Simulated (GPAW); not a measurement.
# Bands by layer and vacuum level of monolayer CdCl2, part 3 of 4

How far below the vacuum do the levels of monolayer CdCl2 lie, and where along the normal do they sit? Spin–orbit coupling is left out of the bands unless a step names it.

GPAW 26.7.0; DFT, PBEsol, PAW datasets of GPAW, plane waves, scalar-relativistic.

So far, gap on the k-mesh (eV): step 2 (the crystal that the slab is cut from) 2.91.

### 4. Bands by layer

The main run: bands along the zone's path, the DOS and the planar potential.

File run.py:

```python
import json
import numpy as np
from ase import Atoms
from ase.parallel import paropen
from gpaw import GPAW, PW, FermiDirac, Mixer, MixerDif, setup_paths

setup_paths.insert(0, '.')
atoms = Atoms(['Cl', 'Cd', 'Cl'],
              cell=[[3.823486, -0.0, 0.0], [-0.0, 3.823486, 0.0], [0.0, 0.0, 17.874857]],
              scaled_positions=[[0.5, -0.0, 0.586441], [0.5, 0.5, 0.5], [0.0, 0.5, 0.413559]],
              pbc=(True, True, True))
params = dict(mode=PW(420),
              xc='PBEsol',
              kpts={'size': (8, 8, 1), 'gamma': True},
              occupations=FermiDirac(0.02),
              nbands=-8,
              maxiter=200,
              txt='gs.txt',
              mixer=Mixer(0.05, 8, 80))
atoms.calc = calc = GPAW(**params)
atoms.get_potential_energy()
ef = calc.get_fermi_level()
nk, ns = len(calc.get_ibz_k_points()), calc.get_number_of_spins()
out = dict(free=atoms.get_potential_energy(force_consistent=True), ef=ef, nel=calc.get_number_of_electrons(), cell=atoms.cell[:], frac=atoms.get_scaled_positions(wrap=False),
           eig=[[calc.get_eigenvalues(k, s) for k in range(nk)] for s in range(ns)], forces=atoms.get_forces(apply_constraint=False))
out['v'] = calc.get_electrostatic_potential().mean(axis=(0, 1))
out['site_potential'] = calc.get_atomic_electrostatic_potentials()
dos = calc.dos(shift_fermi_level=False)
e = ef + np.arange(-30, 12, 0.05)
out['e'], out['dos'] = e - ef, dos.raw_dos(e, width=0.12)
kpts = [[0.5, 0.5, 0.0], [0.475, 0.475, 0.0], [0.45, 0.45, 0.0], [0.425, 0.425, 0.0], ..., [0.5, 0.464286, 0.0]]  # list cut here
bands = calc.fixed_density(kpts=kpts, symmetry='off', txt='bands.txt', convergence={'bands': -2})
out['band_e'] = [[bands.get_eigenvalues(k, s) for k in range(len(kpts))] for s in range(ns)]
bands.write('bands.gpw', mode='all')
with paropen('out.json', 'w') as f:
    json.dump(out, f, default=lambda a: a.tolist())
```

The run is started by

```console
$ gpaw-setup -f PBEsol Cl > setup.log
$ gpaw-setup -f PBEsol Cd > setup.log
$ OMP_NUM_THREADS=1 mpirun -n 4 gpaw python run.py > run.log
```

The log of the run:

```text
__  _  _
 | _ |_)|_||  |
 |__||  | ||/\| - 26.7.0

units:  Angstrom and eV
cores:  4
OpenMP: True

Versions:

Paths:

Git-hashes:

OMP_NUM_THREADS: 1

Environment variables:
  GPAW_CPUPY:          False
  GPAW_DEBUG:          False
  GPAW_MPI_BACKEND:    cgpaw
  GPAW_MPI_OPTIONS:    None
  GPAW_NO_C_EXTENSION: False
  GPAW_NO_GPU_MPI:     False
  GPAW_TRACE:          False
  GPAW_USE_GPUS:       False

Input parameters:
  mode=PW(ecut=420.0),
  kpts=MonkhorstPack(size=(8, 8, 1), gamma=True),
  maxiter=200,
  mixer=Pulay(name='pulay', nmaxold=8, beta=0.05, weight=80, sigma=0.015, g_ss=None),
  nbands=-8,
  occupations=Occupations(name='fermi-dirac', width=0.02, fixmagmom=False),
  xc=XC(name='PBEsol')

Diagonalizing LCAO Hamiltonian
Converting LCAO to pw mode
   .--------.
  /|        |
 * |        |
 | |        |
 | |        |
 | |        |
 | |        |
 | |        |
 | |        |
 | |        |
 | |        |
 | | Cl     |
 | |  Cd    |
 | |        |
 |Cl        |
 | |        |
 | |        |
 | |        |
 | |        |
 | |        |
 | |        |
 | |        |
 | .--------.
 |/        /
 *--------*

Atoms  # Å, Bohr magnetons
|   | symbol |        x |        y |         z |    initial magnetic moments |
|---|--------|----------|----------|-----------|-----------------------------|
| 0 |     Cl | 1.911743 | 0.000000 | 10.482549 | ( 0.0000,  0.0000,  0.0000) |
| 1 |     Cd | 1.911743 | 1.911743 |  8.937428 | ( 0.0000,  0.0000,  0.0000) |
| 2 |     Cl | 0.000000 | 1.911743 |  7.392308 | ( 0.0000,  0.0000,  0.0000) |

Unit cell  # Å
| periodic |         x |         y |         z |   lengths |    angles |
|----------|-----------|-----------|-----------|-----------|-----------|
|      yes |  3.823486 | -0.000000 |  0.000000 |  3.823486 | 90.000000 |
|      yes | -0.000000 |  3.823486 |  0.000000 |  3.823486 | 90.000000 |
|      yes |  0.000000 |  0.000000 | 17.874857 | 17.874857 | 90.000000 |

Number of symmetries: 8
Symmetry operations  # r_c * U_cc + t_c -> r_c
|   | kind |            matrix            |
|---|------|------------------------------|
| 0 |  E   |  1, 0, 0,  0, 1, 0,  0, 0, 1 |
| 1 |  σ   |  1, 0, 0,  0,-1, 0,  0, 0, 1 |
| 2 |  C2  |  0, 1, 0,  1, 0, 0,  0, 0,-1 |
| 3 |  S4  |  0, 1, 0, -1, 0, 0,  0, 0,-1 |
| 4 |  S4  |  0,-1, 0,  1, 0, 0,  0, 0,-1 |
| 5 |  C2  |  0,-1, 0, -1, 0, 0,  0, 0,-1 |
| 6 |  σ   | -1, 0, 0,  0, 1, 0,  0, 0, 1 |
| 7 |  C2  | -1, 0, 0,  0,-1, 0,  0, 0, 1 |

BZ-sampling:
  Number of BZ points: 64
  Number of IBZ points: 15

  Monkhorst-Pack size: [8, 8, 1]
  Monkhorst-Pack shift: [0.0625, 0.0625, 0.0]

K-points  # in reciprocal-cell coordinates
|     |                                coordinates |     weight |
|-----|--------------------------------------------|------------|
|   0 | (  0.00000000,   0.00000000,   0.00000000) | 0.01562500 |
|   1 | (  0.12500000,   0.00000000,   0.00000000) | 0.06250000 |
|   2 | (  0.12500000,   0.12500000,   0.00000000) | 0.06250000 |
|   3 | (  0.25000000,   0.00000000,   0.00000000) | 0.06250000 |
|   4 | (  0.25000000,   0.12500000,   0.00000000) | 0.12500000 |
|   5 | (  0.25000000,   0.25000000,   0.00000000) | 0.06250000 |
|   6 | (  0.37500000,   0.00000000,   0.00000000) | 0.06250000 |
|   7 | (  0.37500000,   0.12500000,   0.00000000) | 0.12500000 |
|   8 | (  0.37500000,   0.25000000,   0.00000000) | 0.12500000 |
|   9 | (  0.37500000,   0.37500000,   0.00000000) | 0.06250000 |
| ... |                                            |            |
|  14 | (  0.50000000,   0.50000000,   0.00000000) | 0.01562500 |

Plane wave coefficients: 5145
Cutoff: 420.0 eV

Spin-components: 1 (collinear spins)
Bands:           21
Projectors:      16
Spin-degeneracy: 2
Datatype:        complex128

  Storage: CPU
  Wave functions: 25_698_960 bytes (6_424_740 per core)
  Projectors: 28_146_480 bytes (7_036_620 per core)

Parallelization:
  kpt:    4
  domain: 1
  band:   1

Density:
  Valence electrons: 26.0
  Components: 1
  Grid points: [20 20 90]
  Charge: 0.0  # |e|

Potential:
  Grid points: [20 20 90]

species:
  Cl:
    name:    Chlorine
    Z:       17.0
    valence: 7
    core:    10
    charge:  0.0  # [|e|]
    compensation charges:
      type: gauss
      rc: 0.25  # [Å]
      lmax: 2
    cutoffs:
      filter: 1.40  # [Å]
      core: 1.49  # [Å]
    projectors
    | kind |    occ | energy [eV] | rcut [Å] |
    |------|--------|-------------|----------|
    |   3s |  2.000 |     -20.615 |    0.794 |
    |   3p |  5.000 |      -8.561 |    0.794 |
    |    s |        |       6.597 |    0.794 |
    |    p |        |      18.651 |    0.794 |
    |    d |        |       0.000 |    0.794 |

    Using partial waves for Cl as LCAO basis

  Cd:
    name:    Cadmium
    Z:       48.0
    valence: 12
    core:    36
    charge:  0.0  # [|e|]
    compensation charges:
      type: gauss
      rc: 0.38  # [Å]
      lmax: 2
    cutoffs:
      filter: 2.12  # [Å]
      core: 2.62  # [Å]
    projectors
    | kind |    occ | energy [eV] | rcut [Å] |
    |------|--------|-------------|----------|
    |   5s |  2.000 |      -5.696 |    1.191 |
    |   5p |  0.000 |      -1.145 |    1.228 |
    |   4d | 10.000 |     -11.735 |    1.164 |
    |    s |        |      21.516 |    1.191 |
    |    p |        |      26.066 |    1.228 |
    |    d |        |      15.476 |    1.164 |

    Using partial waves for Cd as LCAO basis

Reference energy: -177174.518728  # eV

eigensolver:
  PPCG
  Converge bands: occupied
  niter=2

density mixing:
  Pulay-Mixer
  Linear mixing parameters: 0.05
  Old densities: 8
  Fourier metric: weight=80, sigma=0.015

occupation numbers:
  Fermi-Dirac:
    width: 0.0200  # eV

poisson solver:
  ecut: 3360.0  # eV

xc functional:
  name: PBEsol with 2 nearest neighbor stencil

Initialization done in: 0.975 s

convergence criteria:
- Maximum [total energy] change in last 3 cyles: 0.0005 eV / valence electron
- Maximum integral of absolute [dens]ity change: 0.0001 electrons / valence electron
- Maximum integral of absolute [eigenst]ate change: 4e-08 eV^2 / valence electron
maximum number of iterations: 200

SCF iterations
|iter     |     time |      energy | eigst |  dens |
|---------|----------|-------------|-------|-------|
|iter:   1|       0s |   -8.849842 | -0.54 |       |
|iter:   2|       1s |   -8.708694 | -1.80 | -1.20 |
|iter:   3|       2s |   -8.232729 | -1.44 | -1.25 |
|iter:   4|       2s |   -8.215571 | -2.44 | -1.50 |
|iter:   5|       3s |   -8.188805 | -2.37 | -1.57 |
|iter:   6|       4s |   -8.190906 | -3.74 | -2.18 |
|iter:   7|       4s |   -8.184531c| -3.09 | -2.13 |
|iter:   8|       5s |   -8.184632c| -3.96 | -2.61 |
|iter:   9|       6s |   -8.184572c| -4.85 | -2.85 |
|iter:  10|       6s |   -8.184570c| -6.00 | -3.28 |
|iter:  11|       7s |   -8.184555c| -5.59 | -3.42 |
|iter:  12|       8s |   -8.184554c| -6.76 | -4.01c|
|iter:  13|       8s |   -8.184554c| -7.63c| -4.18c|

Converged in 13 steps
SCF loop duration: 8.915 s (0.686 s/step)
Energy contributions relative to reference atoms: (reference = -177174.518728)

Energy contributions:
  Kinetic:          22.739676
  Coulomb:         -20.946029
  Zero:              0.104531
  External:          0.000000
  Xc:              -10.082732
  Entropy:          -0.000000
  Spinorbit:         0.000000
  ----------------------------
  Free energy:      -8.184554
  Extrapolated:     -8.184554

dipole moment: (-14.326737, -14.326737, -0.000021)  # |e|*Ang

Fermi level: -3.153
Eigenvalues  # (at kpt = [0.000, 0.000, 0.000])
| band index |      eig [eV] | occ [0-2] |
|------------|---------------|-----------|
|          0 |       -18.640 |     2.000 |
|        ... |               |           |
|          5 |       -11.500 |     2.000 |
|          6 |       -11.238 |     2.000 |
|          7 |        -7.897 |     2.000 |
|          8 |        -6.156 |     2.000 |
|          9 |        -6.156 |     2.000 |
|         10 |        -5.784 |     2.000 |
|         11 |        -5.218 |     2.000 |
|         12 |        -5.218 |     2.000 |
|         13 |        -1.564 |     0.000 |
|         14 |         0.803 |     0.000 |
|         15 |         2.311 |     0.000 |
|         16 |         2.532 |     0.000 |
|         17 |         3.301 |     0.000 |
|         18 |         3.964 |     0.000 |
|         19 |         4.472 |     0.000 |
|         20 |         4.704 |     0.000 |

Gap: 3.654 eV
Transition (v -> c):
  (s=0, k=0, n=12, [0.00, 0.00, 0.00]) -> (s=0, k=0, n=13, [0.00, 0.00, 0.00])
No difference between direct/indirect transitions

Forces  # eV/Ang
|       x |       y |        z |
|---------|---------|----------|
| 0.00000 | 0.00000 | -0.00628 |  # Cl   0
| 0.00000 | 0.00000 |  0.00000 |  # Cd   1
| 0.00000 | 0.00000 |  0.00628 |  # Cl   2

Force computation time: 0.086  # s
```

It took 47 s on 4 MPI ranks of Arm Neoverse V1, shared host.

This step gave:

| Quantity | Value |
| --- | --- |
| free energy | -8.185 eV |
| Fermi energy | -3.153 eV |
| ionisation potential, upper face | 7.846 eV |
| upper vacuum level less the lowest empty level (Kohn–Sham affinity) | 4.192 eV |
| ionisation potential, lower face | 7.846 eV |

A(k,E), total over k along the path and E. Zero: valence-band maximum.

Ten even steps from '0' (0.01 eV⁻¹) to '9' (3.99 eV⁻¹), each cell a mean:
```
663000000131013200000000001366
333320000002320000000000013333
000023200000000000000013320000
000000132000000002333310000000
000000001320001321000000000000
000000000013332000000000000000
000000000000000000000000000000
000000000000000000000000000000
000000000000000000000000000000
000000000000000000000000000000
000000000000000000000000000000
000000000124543322222110000000
000124678876567766666655431000
888887655688887677777789889988
777655665311112331100012455677
443333100000000012333333333444
000000123333333320000000000000
333333221000000023321112233333
000000000000000000012222110000
000000000000000000000000000000
000000000000000000000000000000
000000000000000000000000000000
```
Columns: k along the path (Å⁻¹) from 0 to 2.81; rows upwards: E (eV) from -5.63 to 6.66.

A(k,E), top over k along the path and E. Zero: valence-band maximum.

Ten even steps from '_' (0.00 eV⁻¹) to '@' (2.02 eV⁻¹), each cell a mean:
```
----..____________..::..__..::..______________________..----
........______________..::..________________________........
__________....________________________________....__________
______________..__________________............______________
__________________..__________....__________________________
______________________........______________________________
____________________________________________________________
____________________________________________________________
____________________________________________________________
____________________________________________________________
____________________________________________________________
__________________..::====--::......________________________
______..::--++++******======****++++++++++++--....__________
**********++==--====++******++++**########%%@@@@######******
========----======::..______..::::..________..::==++========
------::::::..____________________..::::::::::::::::--------
______________..................____________________________
......::::......__________________..________________........
____________________________________________________________
____________________________________________________________
____________________________________________________________
____________________________________________________________
```
Columns: k along the path (Å⁻¹) from 0 to 2.81; rows upwards: E (eV) from -5.63 to 6.66.

A(k,E), middle over k along the path and E. Zero: valence-band maximum.

Ten even steps from '_' (0.00 eV⁻¹) to '@' (0.89 eV⁻¹), each cell a mean:
```
@@@@==..____________..______....__________________....++%%@@
####****--____________......____________________..--****####
______..--++--__________________________....--++++--..______
____________::==::______________..==++++++++--..____________
________________::==::______::====..________________________
____________________::======::______________________________
____________________________________________________________
____________________________________________________________
____________________________________________________________
____________________________________________________________
____________________________________________________________
____________________________________________________________
________....::::::::::::::::::::::::::::..........__________
------------::::::------------::::::--------========++==----
****++==--------::..________..::::..__________..::----==****
............______________________::::----------::::........
____________..::----==========--::__________________________
============--::..____________..::----::......::::----======
______________________________________..::::::::....________
____________________________________________________________
____________________________________________________________
____________________________________________________________
```
Columns: k along the path (Å⁻¹) from 0 to 2.81; rows upwards: E (eV) from -5.63 to 6.66.

Peaks of A(k,E) at the labelled points: for each region the eleven nearest the zero at most, each over 6 % of that point's highest, and the highest may be left out; weight and spread sum the levels within three half widths or 0.3 eV, so near peaks share levels. Peaks of the spectral function, the first 40 of 55 rows:

| point | weight on | E (eV) | A (1/eV) | weight near the peak | rms spread of levels (eV) |
| --- | --- | --- | --- | --- | --- |
| M | total | -3.3 | 3.203 | 1 | 0 |
| M | total | -2.06 | 3.348 | 1 | 0 |
| M | total | -1.28 | 7.398 | 4 | 0.126 |
| M | total | -1.06 | 6.531 | 4 | 0.126 |
| M | total | 5.94 | 3.335 | 1 | 0 |
| M | total | 6.56 | 6.42 | 2 | 0 |
| M | top | -3.3 | 0.907 | 0.282 | 0 |
| M | top | -2.06 | 1.336 | 0.404 | 0 |
| M | top | -1.28 | 2.202 | 1.382 | 0.124 |
| M | top | -1.04 | 2.55 | 1.382 | 0.124 |
| M | top | 5.94 | 0.741 | 0.221 | 0 |
| M | top | 6.56 | 1.602 | 0.5 | 0 |
| M | middle | -3.3 | 0.875 | 0.276 | 0 |
| M | middle | -2.06 | 0.193 | 0.05 | 0 |
| M | middle | -1.28 | 1.561 | 0.575 | 0.09 |
| M | middle | 5.94 | 1.416 | 0.431 | 0 |
| M | middle | 6.56 | 2.003 | 0.621 | 0 |
| Γ | total | -2.68 | 3.218 | 1 | 0 |
| Γ | total | -0.94 | 6.665 | 2 | 0 |
| Γ | total | -0.58 | 3.802 | 1 | 0 |
| Γ | total | 0 | 6.527 | 2 | 0 |
| Γ | total | 3.64 | 3.175 | 1 | 0 |
| Γ | total | 6.02 | 3.213 | 1 | 0 |
| Γ | top | -2.68 | 0.871 | 0.269 | 0 |
| Γ | top | -0.94 | 2.56 | 0.772 | 0 |
| Γ | top | -0.58 | 1.279 | 0.324 | 0 |
| Γ | top | 0 | 2.778 | 0.856 | 0 |
| Γ | top | 3.64 | 0.776 | 0.244 | 0 |
| Γ | top | 6.02 | 1.096 | 0.342 | 0 |
| Γ | middle | -2.68 | 0.88 | 0.276 | 0 |
| Γ | middle | -0.94 | 0.587 | 0.174 | 0 |
| Γ | middle | -0.58 | 0.45 | 0.127 | 0 |
| Γ | middle | 0 | 0.251 | 0.072 | 0 |
| Γ | middle | 3.64 | 0.908 | 0.287 | 0 |
| Γ | middle | 6.02 | 0.383 | 0.12 | 0 |
| X | total | -3.52 | 3.21 | 1 | 0 |
| X | total | -2.08 | 3.26 | 1 | 0 |
| X | total | -0.92 | 4.129 | 2 | 0.098 |
| X | total | -0.74 | 4.539 | 3 | 0.164 |
| X | total | -0.54 | 4.159 | 2 | 0.103 |

From the valence-band maximum. Planar mean, electrostatic potential against z:

| z (Å) | planar mean, electrostatic potential (eV) |
| --- | --- |
| 0.0 | 7.85 |
| 0.5 | 7.85 |
| 1.0 | 7.85 |
| 1.5 | 7.85 |
| 2.0 | 7.85 |
| 2.5 | 7.85 |
| 3.0 | 7.85 |
| 3.5 | 7.85 |
| 4.0 | 7.85 |
| 4.5 | 7.84 |
| 5.0 | 7.84 |
| 5.5 | 7.80 |
| 6.0 | 7.57 |
| 6.5 | 6.32 |
| 7.0 | 0.190 |
| 7.5 | -6.36 |
| 8.0 | 0.827 |
| 8.5 | -2.53 |
| 9.0 | -7.37 |
| 9.5 | -0.750 |
| 10.0 | -0.210 |
| 10.5 | -6.87 |
| 11.0 | 2.59 |
| 11.5 | 6.86 |
| 12.0 | 7.67 |
| 12.5 | 7.81 |
| 13.0 | 7.84 |
| 13.5 | 7.85 |
| 14.0 | 7.85 |
| 14.5 | 7.85 |
| 15.0 | 7.85 |
| 15.5 | 7.85 |
| 16.0 | 7.85 |
| 16.5 | 7.85 |
| 17.0 | 7.85 |
| 17.5 | 7.85 |

The DOS has structure finer than the step of the table below, so its rows give means over 0.5 eV, whole bins alone (the curve runs from -14.7 to 7.91 eV). Peaks (eV: height): -13.19: 13.7, -6.09: 17.8, -3.29: 3.91, -0.79: 9.21, -0.19: 4.99, 7.11: 3.88, 7.51: 5.08.

Table of DOS by E, zero at the valence-band maximum; means over each step:

E (eV), DOS (states/eV/cell) and a bar:
```
    -14.0        0.0 
    -13.5        2.5 #######
    -13.0        5.5 ################
    -12.5        0.0 
    -12.0        0.0 
    -11.5        0.0 
    -11.0        0.0 
    -10.5        0.0 
    -10.0        0.0 
     -9.5        0.0 
     -9.0        0.0 
     -8.5        0.0 
     -8.0        0.0 
     -7.5        0.0 
     -7.0        0.1 
     -6.5        9.5 ###########################
     -6.0       10.4 ##############################
     -5.5        0.0 
     -5.0        0.0 
     -4.5        0.0 
     -4.0        0.0 
     -3.5        1.5 ####
     -3.0        2.2 ######
     -2.5        0.4 #
     -2.0        2.5 #######
     -1.5        2.8 ########
     -1.0        6.7 ###################
     -0.5        5.7 ################
      0.0        2.3 #######
      0.5        0.0 
      1.0        0.0 
      1.5        0.0 
      2.0        0.0 
      2.5        0.0 
      3.0        0.0 
      3.5        0.1 
      4.0        0.5 #
      4.5        0.8 ##
      5.0        1.3 ####
      5.5        1.0 ###
      6.0        0.5 #
      6.5        0.8 ##
      7.0        2.8 ########
      7.5        3.0 #########
```

Electrostatic potential energy averaged over the atom's compensation charge by atom:

| atom | electrostatic potential energy averaged over the atom's compensation charge (eV) |
| --- | --- |
| Cl1 | -193 |
| Cd2 | -98 |
| Cl3 | -193 |

[end of part 3 of 4]

[Logs are printed without paths, hosts, clocks, repeated set-up lines and the standing remarks that a program may print on its own settings, such as how far it seeks lower states.]

[Hosts, paths, dates, database ids (printed as entryN), source tags and the programs' standing remarks are cut or masked in the printed files.]

[Maps of the electrostatic potential energy from the unnamed code leave out the sawtooth potential of an applied field or a dipole correction, so their vacuum need not be flat; work functions include it.]
